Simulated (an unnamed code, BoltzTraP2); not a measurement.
# Band extrema and thermoelectric coefficients of Bi2Se3

Aim: where do the bands of Bi2Se3 have their extrema, how heavy are electrons and holes, and what Seebeck coefficient follows?

Method: DFT PBEsol, scalar-relativistic, plane waves, PAW, in the unnamed code.

The experiments to compare with:

For Bi2Se3, rhombohedral alpha (bulk crystal), “Pressure-induced phase transition in Bi2Se3 at 3 GPa: electronic topological transition or not?” (2016, arxiv:1602.05854) quotes earlier work: band gap (bulk band gap, quoted from earlier experiment) about 0.35 eV [literature value quoted in passing; method, temperature and doping not given].

“Nuclear magnetic resonance as a probe of electronic states of Bi2Se3” (2013, arxiv:1304.6768) quotes from earlier work for Bi2Se3, rhombohedral tetradymite type (quoted from earlier work): effective mass (conduction electron effective mass from ARPES) 0.19 m0 [literature ARPES value used as input to the Pauli susceptibility; sample doping and …].

Report form: the programs' logs are mostly left out.

**1. The starting structure**

The structure is trigonal, space group R-3m (No. 166). Conventional cell: a = 4.143 Å, b = 4.143 Å, c = 28.636 Å, α = 90.00°, β = 90.00°, γ = 120.00°. Nearest to Bi lie 6 Se at 2.85 to 3.07 Å. Nearest to Se lie 6 Bi at 3.07 Å. Se has 3 Bi at 2.85 Å nearest. Farther neighbours and most contacts between anions are not listed.

**2. A first look on a coarse mesh**

A coarse mesh with broad smearing shows cheaply whether there is a gap and how far the cell is from rest. The later settings follow from it.

Contents of input.yaml:

```yaml
crystal:
  lattice:
    - [2.0715, 1.195981, 9.545333]
    - [-2.0715, 1.195981, 9.545333]
    - [0.0, -2.391962, 9.545333]
  atoms:
    - { symbol: Bi, position: [0.4008, 0.4008, 0.4008] }
    - { symbol: Bi, position: [0.5992, 0.5992, 0.5992] }
    - { symbol: Se, position: [1.0, 0.0, 0.0] }
    - { symbol: Se, position: [0.2117, 0.2117, 0.2117] }
    - { symbol: Se, position: [0.7883, 0.7883, 0.7883] }
kpoints:
  mp_grid: { grid: [6, 6, 6] }
hamiltonian:
  xc: pbesol
scf:
  occupations: { method: gaussian, width: 0.05 }
output:
  forces: true
  stress: true
  eigenvalues: true
```

Launch:

```bash
> dft run input.yaml --threads 4 --pin off --max-ram 16384MiB --backend cpu --events-out ev --progress --plain --runs-dir out
```

Wall time 2.5 s (4 threads of Arm Neoverse V2, shared host); peak memory 0.56 GiB.

This step gave:

```yaml
free_energy: -40758.5133 eV
pressure: -0.3448 GPa
energy_per_atom: -8151.7027 eV
volume_per_atom: 28.38 Å³
vbm_k: 0, 0, 0
cbm_k: 0, 0, 0
gap_on_the_ground_state_mesh: 0.1436 eV
direct_gap_on_the_ground_state_mesh: 0.1436 eV
```

Force by atom:

```
atom  x (eV/Å)  y (eV/Å)  z (eV/Å)   size
 Bi1     0.000     0.000    -0.179  0.179
 Bi2     0.000     0.000     0.179  0.179
 Se3     0.000     0.000     0.000  0.000
 Se4     0.000     0.000    -0.080  0.080
 Se5     0.000     0.000     0.080  0.080
```

The cell starts near rest (-0.3 GPa), and the mesh shows a gap of 0.14 eV.

**3. The cell as tabulated**

The cell keeps its given size, so that the results do not carry the functional's error in volume. The ions relax in it.

input.yaml, the sections that differ from step 2:

```yaml
kpoints:
  mp_grid: { grid: [12, 12, 12] }
scf:
  occupations: { method: gaussian, width: 0.01 }
output:
  forces: true
  stress: true
  eigenvalues: true
  populations: true
  write_density: true
  write_potential: true
  elf: true
  volumetric_format: npy
relax:
  adjacent_minimum: "off"
  f_tol: 0.001
  max_steps: 60
# crystal, hamiltonian: as in step 2
```

The job ended after 71 s (4 threads; peak memory 1.1 GiB).

Relaxation path:

```
step  energy less that of the first step (eV)  largest force component (eV/Å)
   1                                   0.0000                          0.1517
   2                                   0.0025                          0.2258
   3                                  -0.0026                          0.0022
   4                                  -0.0026                          0.0004
```

Relaxation step 2 was tried and not accepted.

The run keeps the 12 symmetry operations that it works with, so distortions that break them were not tested.

The atoms that moved most (Å):

```
atom     dx     dy      dz  length
 Bi1  0.000  0.000  -0.020   0.020
 Bi2  0.000  0.000   0.020   0.020
 Se4  0.000  0.000   0.010   0.010
 Se5  0.000  0.000  -0.010   0.010
```

Numbers from this step:

* free energy: -40758.5137 eV
* pressure: -0.2735 GPa
* gap on the ground-state mesh: 0.1272 eV
* direct gap on the ground-state mesh: 0.1272 eV

Electrostatic potential energy in the ac plane of the conventional cell at fractional y = 0.333, with atoms of Bi and Se within 0.2 Å of it. With pseudopotentials it is smooth inside the atoms' cores, unlike the true potential.

Values in eV, 24 rows by 14 columns, each cell a mean:
```
 11  11  10  11  11  10   8   4  -1  -3  -2   3   7  10
  9  11  12  11   9   4 -10 -33 -37 -37 -37 -34 -16   2
 10  10   9  10  10   9   7   2  -4  -7  -5   0   6   9
 12  12  11  12  12  13  13  13  13  13  13  13  13  13
 12  11  11  11  12  13  13  13  13  13  13  13  13  13
 10  10  10  10  10   9   5  -4 -11 -13 -12  -6   3   8
  9  11  12  11   9   4  -9 -31 -35 -36 -36 -32 -15   2
 11  10  10  10  11  11  10   7   5   3   4   7   9  11
 10   9   9   9  10  11  12  13  13  13  13  13  12  11
  7   5   4   4   7   9  10  11  11  11  11  11  11   9
 10  10  10  10  10   9   1  -7  -5  -3  -4  -7  -2   8
 13  13  13  13  13  11   7   0  -1  -1  -1   0   5  11
 12  11  11  11  12  13  13  13  13  13  13  13  13  13
  9   8   7   7   9  10  12  12  13  13  13  13  12  11
  7   5   4   5   7   9  10  11  11  11  11  11  11   9
 11  11  11  11  11   9   3  -5  -4  -3  -3  -5   0   9
 11  11  11  11  11  10   5  -2  -3  -2  -2  -3   3   9
  7   5   4   4   7   9  10  11  12  12  12  12  11   9
 10   8   7   8   9  11  12  13  13  13  13  13  12  11
 12  12  11  12  12  13  13  13  13  13  13  13  13  13
 13  13  13  13  13  11   4  -3  -3  -2  -2  -3   2  10
 10   9   9   9  10   9   3  -4  -4  -3  -3  -4   1   8
  7   5   4   5   7   9  11  11  12  12  12  12  11   9
 10   9   9   9  10  11  12  13  13  13  13  13  12  12
```
Columns run along a (4.1 Å; values clipped at the 3rd and 97th percentile), rows up along c (28.6 Å), edges of the conventional cell, whose origin can differ from the input's. Atoms in or near the plane, at fractional coordinates: Bi at (0.67, 0.73), Bi at (0.67, 0.93), Se at (0.67, 0.33), Se at (0.67, 0.55), Se at (0.67, 0.12).

ELF in the ac plane of the conventional cell at fractional y = 0.333, with atoms of Bi and Se within 0.2 Å of it. It is the smooth field of the valence electrons, not physical close to the nuclei.

Ten even steps from '_' (0.02) to '@' (0.75), each cell a mean:
```
==******++--------==--------
::::....::==++==::::::==++==
**######**++--------------==
--========::..__________..::
==++**++++--..__________..--
++**##**++==------------====
::......::--++==::::::==++==
++**####++==--::------::::--
==++**++++--..__________..--
----==----------======------
++::..::==##@@@@##++**@@@@%%
::______::++##@@@@@@@@@@%%++
++**##**++--..............::
++**##****==::__________..--
----==----::::::------::::::
==......--**@@@@%%**##@@@@##
--::..::--**%%@@%%##%%@@%%**
--======--::....::::::....::
**######**==::__________::==
==++**++==::....::--::::..::
--..____--**%%@@@@%%@@@@@@##
==::::::==**%%@@##**##@@@@##
----==----::::::------::::::
++******++==::__________..--
```
Columns run along a (4.1 Å), rows up along c (28.6 Å), edges of the conventional cell, whose origin can differ from the input's. Atoms in or near the plane, at fractional coordinates: Bi at (0.67, 0.73), Bi at (0.67, 0.93), Se at (0.67, 0.33), Se at (0.67, 0.55), Se at (0.67, 0.12).

Valence density in the ac plane of the conventional cell at fractional y = 0.333, with atoms of Bi and Se within 0.2 Å of it. It is the smooth field of the valence electrons, not physical close to the nuclei.

Ten steps, logarithmic in the rise over the least value, from '0' (0 e/Å³) to '9' (16 e/Å³), each cell a mean:
```
11111112333211
10001236787642
11111112343211
01110000000000
11111000000000
11111123454321
10001236777642
11111111222111
11111100000000
11211111111111
11001235899632
00000123676421
11111000000000
12221100000001
11211100010001
10001125898532
10001124787421
12221100000001
12221100000001
01110000000000
00000124787521
11111124798532
11211100000001
11211100000000
```
Columns run along a (4.1 Å), rows up along c (28.6 Å), edges of the conventional cell, whose origin can differ from the input's. Atoms in or near the plane, at fractional coordinates: Bi at (0.67, 0.73), Bi at (0.67, 0.93), Se at (0.67, 0.33), Se at (0.67, 0.55), Se at (0.67, 0.12).

**4. Bands over the whole zone**

Transport needs the bands over the whole zone. They are solved at fixed density on 18×18×18 points, with empty bands.

Contents of input.yaml:

```yaml
crystal:
  lattice:
    - [2.0714999284, 1.1959810413, 9.545333]
    - [-2.0714999284, 1.1959810413, 9.545333]
    - [0.0, -2.3919620826, 9.545333]
  atoms:
    - { symbol: Bi, position: [0.4000915469, 0.4000915469, 0.4000915469] }
    - { symbol: Bi, position: [0.5999084531, 0.5999084531, 0.5999084531] }
    - { symbol: Se, position: [1.0, 0.0, 0.0] }
    - { symbol: Se, position: [0.2120380909, 0.2120380909, 0.2120380909] }
    - { symbol: Se, position: [0.7879619091, 0.7879619091, 0.7879619091] }
kpoints:
  mp_grid: { grid: [12, 12, 12] }
  band_path:
    path:
      - [[0.0, 0.0, 0.0], [0.5, 0.5, 0.5], [0.82286747, 0.17713253, 0.5]]
      - [[0.5, -0.17713253, 0.17713253], [0.5, 0.0, 0.0], [0.0, 0.0, 0.0], [0.33856627, -0.33856627, 0.0]]
      - [[0.66143373, 0.0, 0.33856627], [0.5, 0.0, 0.5], [0.0, 0.0, 0.0]]
    npoints: 8
hamiltonian:
  xc: pbesol
scf:
  occupations: { method: gaussian, width: 0.01 }
  n_extra_bands: 11
output:
  eigenvalues: true
  boltztrap: { nscf_kmesh: [18, 18, 18] }
checkpoint:
  read: start.run
  write: ck
  compress: false
  write_wavefunctions: false
  write_every: 100000
```

Run time: 44 s. Hardware: 4 threads; peak memory 1.8 GiB.

The electronic bands at the labelled points (eV, zero at the Fermi level of the run; v1 is the highest filled band, c1 the lowest empty one):

```
     point     v4     v3     v2     v1    c1    c2    c3    c4
         Γ  -1.88  -1.28  -1.28  -0.06  0.06  1.29  1.29  2.02
   halfway  -1.77  -1.35  -1.35  -0.38  0.37  1.42  1.42  1.98
         T  -1.61  -1.47  -1.47  -0.56  0.54  1.59  1.59  1.94
   halfway  -1.80  -1.75  -1.22  -1.05  1.76  2.20  2.36  2.57
        H2  -2.71  -1.96  -1.13  -0.76  1.55  2.14  2.77  3.71
jump to H0  -2.71  -1.96  -1.13  -0.76  1.55  2.14  2.77  3.71
   halfway  -2.49  -2.20  -1.76  -1.35  2.15  2.45  3.09  3.19
         L  -3.04  -2.22  -1.30  -0.63  0.73  1.82  2.89  3.05
   halfway  -1.93  -1.32  -1.21  -0.59  1.10  1.87  2.08  2.68
         Γ  -1.88  -1.28  -1.28  -0.06  0.06  1.29  1.29  2.02
   halfway  -2.63  -1.17  -0.75  -0.67  1.23  1.57  2.06  3.08
        S0  -3.06  -1.82  -1.29  -0.75  1.56  2.43  2.51  3.97
jump to S2  -3.06  -1.82  -1.29  -0.75  1.56  2.43  2.51  3.97
   halfway  -3.15  -1.30  -0.85  -0.60  1.22  1.46  2.07  3.80
         F  -1.99  -1.95  -1.72  -1.07  1.24  1.86  2.48  2.92
   halfway  -2.00  -1.52  -1.39  -1.08  1.50  2.16  2.19  2.67
         Γ  -1.88  -1.28  -1.28  -0.06  0.06  1.29  1.29  2.02
```

On this path the gap is direct, 0.13 eV, with the valence top at Γ and the conduction bottom at Γ.

**5. Search between mesh points**

An extremum need not lie on a mesh point. Small steps around each candidate give slope and curvature, and a Newton step moves towards the true extremum.

input.yaml, the sections that differ from step 4:

```yaml
kpoints:
  mp_grid: { grid: [12, 12, 12] }
output:
  eigenvalues: true
  eigenstates:
    kpoints:
      - [0.166666667, 0.166666667, -0.5]
      - [0.182829569, 0.150503765, -0.5]
      - [0.175998323, 0.175998323, -0.518663312]
      - [0.241144237, 0.241144237, -0.425522429]
      - [0.184694041, 0.161836246, -0.513196954]
      - [0.171497087, 0.148639292, -0.486803046]
      - [0.23075916, 0.207901364, -0.447336405]
      - [0.125431969, 0.102574174, -0.552663595]
      [... 30 more points cut here ...]
# crystal, hamiltonian, scf, checkpoint: as in step 4
```

Wall time 15 s (4 threads); peak memory 1.1 GiB.

**6. Locating the extrema**

input.yaml, the sections that differ from step 5:

```yaml
output:
  eigenvalues: true
  eigenstates:
    kpoints:
      - [0.199054402, 0.199054402, -0.509019544]
      - [0.204442036, 0.193666768, -0.509019544]
      - [0.202164954, 0.202164954, -0.515240648]
      - [0.223880259, 0.223880259, -0.484193687]
      - [0.205063527, 0.197444262, -0.513418528]
      - [0.200664542, 0.193045277, -0.504620559]
      - [0.220418566, 0.212799301, -0.491465012]
      - [0.185309503, 0.177690238, -0.526574075]
      [... 30 more points cut here ...]
# crystal, kpoints, hamiltonian, scf, checkpoint: as in step 5
```

The job ended after 14 s (4 threads; peak memory 1.1 GiB).

**7. Effective masses**

Central differences along 13 directions give the curvature at each extremum. Two step lengths are used, which the caption names.

input.yaml, the sections that differ from step 6:

```yaml
output:
  eigenvalues: true
  eigenstates:
    kpoints:
      - [0.0, 0.0, 0.0]
      - [0.002637516, -0.002637516, 0.0]
      - [0.00152277, 0.00152277, -0.003045541]
      - [0.012153495, 0.012153495, 0.012153495]
      - [0.002941766, -0.000788244, -0.002153522]
      - [0.000788244, -0.002941766, 0.002153522]
      - [0.010458824, 0.006728814, 0.008593819]
      - [-0.006728814, -0.010458824, -0.008593819]
      [... 257 more points cut here ...]
# crystal, kpoints, hamiltonian, scf, checkpoint: as in step 6
```

The job ended after 28 s (4 threads; peak memory 1.1 GiB).

This step gave:

- gap: 0.1272 eV
- least direct gap at the extrema: 0.1272 eV

Principal masses from central differences at 0.008 and 0.03 1/Å; none where several bands meet, where no mass tensor could be fitted or where the gap at the point is too small for a parabola; further search points (duplicates, points on the flank of a listed extremum, points without a mass tensor) are left out. Band extrema:

```
      band             point      k1      k2      k3  valleys in the zone  degeneracy  E - E_VBM (eV)  direct gap there (eV)  m1 (m_e)  m2 (m_e)  m3 (m_e)  DOS mass of one valley (m_e)  conductivity mass (m_e)  non-parabolicity (1/eV)
conduction                 Γ       0       0       0                    1           1          0.1272                 0.1272    0.0873    0.0898    0.0898                         0.089                    0.089                      3.6
conduction  (0.18,0.18,0.48)  0.1823  0.1823  0.4849                    6           1          0.7584                  1.075     0.106     0.156     0.565                         0.211                    0.171                      1.2
conduction                 L       0       0    -0.5                    3           1          0.7912                  1.353    0.0963     0.156       3.9                         0.388                    0.176                     0.98
   valence                 Γ       0       0       0                    1           1               0                 0.1272    0.0869     0.151     0.151                         0.126                    0.121                      5.7
```

Cartesian directions of the cell. Directional masses, by row:

```
      band             point  branch from the edge  offset from the edge (eV)  m along 100 (m_e)  m along 010 (m_e)  m along 001 (m_e)  m along 110 (m_e)  m along 101 (m_e)  m along 011 (m_e)  m along 111 (m_e)
conduction                 Γ                     1                          0             0.0897             0.0897             0.0869             0.0897             0.0886             0.0888             0.0889
conduction  (0.18,0.18,0.48)                     1                          0              0.106              0.525              0.159              0.177              0.128              0.303              0.187
conduction                 L                     1                          0             0.0963               2.46              0.159              0.185               0.12              0.421              0.198
   valence                 Γ                     1                          0              0.151              0.151             0.0865              0.151              0.111              0.111              0.121
```

The refined gap is 0.127 eV, within a few meV of the value on the ground-state mesh. Spin–orbit coupling is left out, and with these heavy atoms it can move the edges and change the masses.

(Continued in part 2 of 3.)

[Launcher and loader lines and one remark on files are left out of these logs.]

[Logs are printed without paths, hosts, clocks, repeated set-up lines and the standing remarks that a program may print on its own settings, such as how far it seeks lower states.]

[Hosts, paths, dates, database ids (printed as entryN), source tags and the programs' standing remarks are cut or masked in the printed files.]
